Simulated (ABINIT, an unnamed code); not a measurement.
Planning a run of ABINIT 10.8.3.22 (patched build) on BeS (F-43m). The input:

```
acell 3*1.0 Angstrom
rprim 
  0.000000000000 2.425000000000 2.425000000000
  2.425000000000 -0.000000000000 2.425000000000
  2.425000000000 2.425000000000 -0.000000000000
ntypat 2
znucl 4 16
natom 2
typat 1 2
xred 
  0.000000000000 0.000000000000 0.000000000000
  0.250000000000 0.250000000000 0.250000000000
pp_dirpath "pseudos"
pseudos "Be.upf, S.upf"
ecut 38
ngkpt 4 4 4
nshiftk 1
shiftk 0 0 0
kptopt 1
chksymbreak 0
istwfk *1
occopt 1
irdwfk 1
optdriver 4
nband 90
gwcalctyp 0
ecutsigx 38
symsigma 1
nkptgw 2
kptgw 
  0.0000000000 0.0000000000 0.0000000000
  0.5000000000 0.5000000000 0.0000000000
bdgw 
  3 8
  4 7
ecuteps 8
irdscr 1
ppmodel 1
indata_prefix "in"
outdata_prefix "out"
tmpdata_prefix "tmp"
```

The database entry behind the starting cell differs from later determinations by our own check (0.1 to 0.3 % short, probably kX units), so it need not match the best structure at ambient conditions.

```sh
abinit run.abi > log
```

Question: Estimate wall time and host memory on 1 MPI rank of Arm Neoverse N1, shared host.

It took 28 s; on shared hardware allow 14 s to 55 s. Peak host memory was 0.27 GiB.

[Paths, hosts, dates, memory and timing lines, banners, echoed tables and standing remarks are left out of the program output.]

[Logs are printed without paths, hosts, clocks, repeated set-up lines and the standing remarks that a program may print on its own settings, such as how far it seeks lower states.]

[Runs of the session that timed out or met a known fault of the program may be left out.]

[Hosts, paths, dates, database ids (printed as entryN), source tags and the programs' standing remarks are cut or masked in the printed files.]

[G0W0 gaps are taken among the corrected bands and points alone; a level outside them can change the order at an edge.]

[Where the unnamed code stands beside ABINIT at settings called matched, ABINIT's density can come from a denser mesh and the files from another edition; pairs whose starting gaps differed by over 0.03 eV were left out, so agreement reads better than it is.]
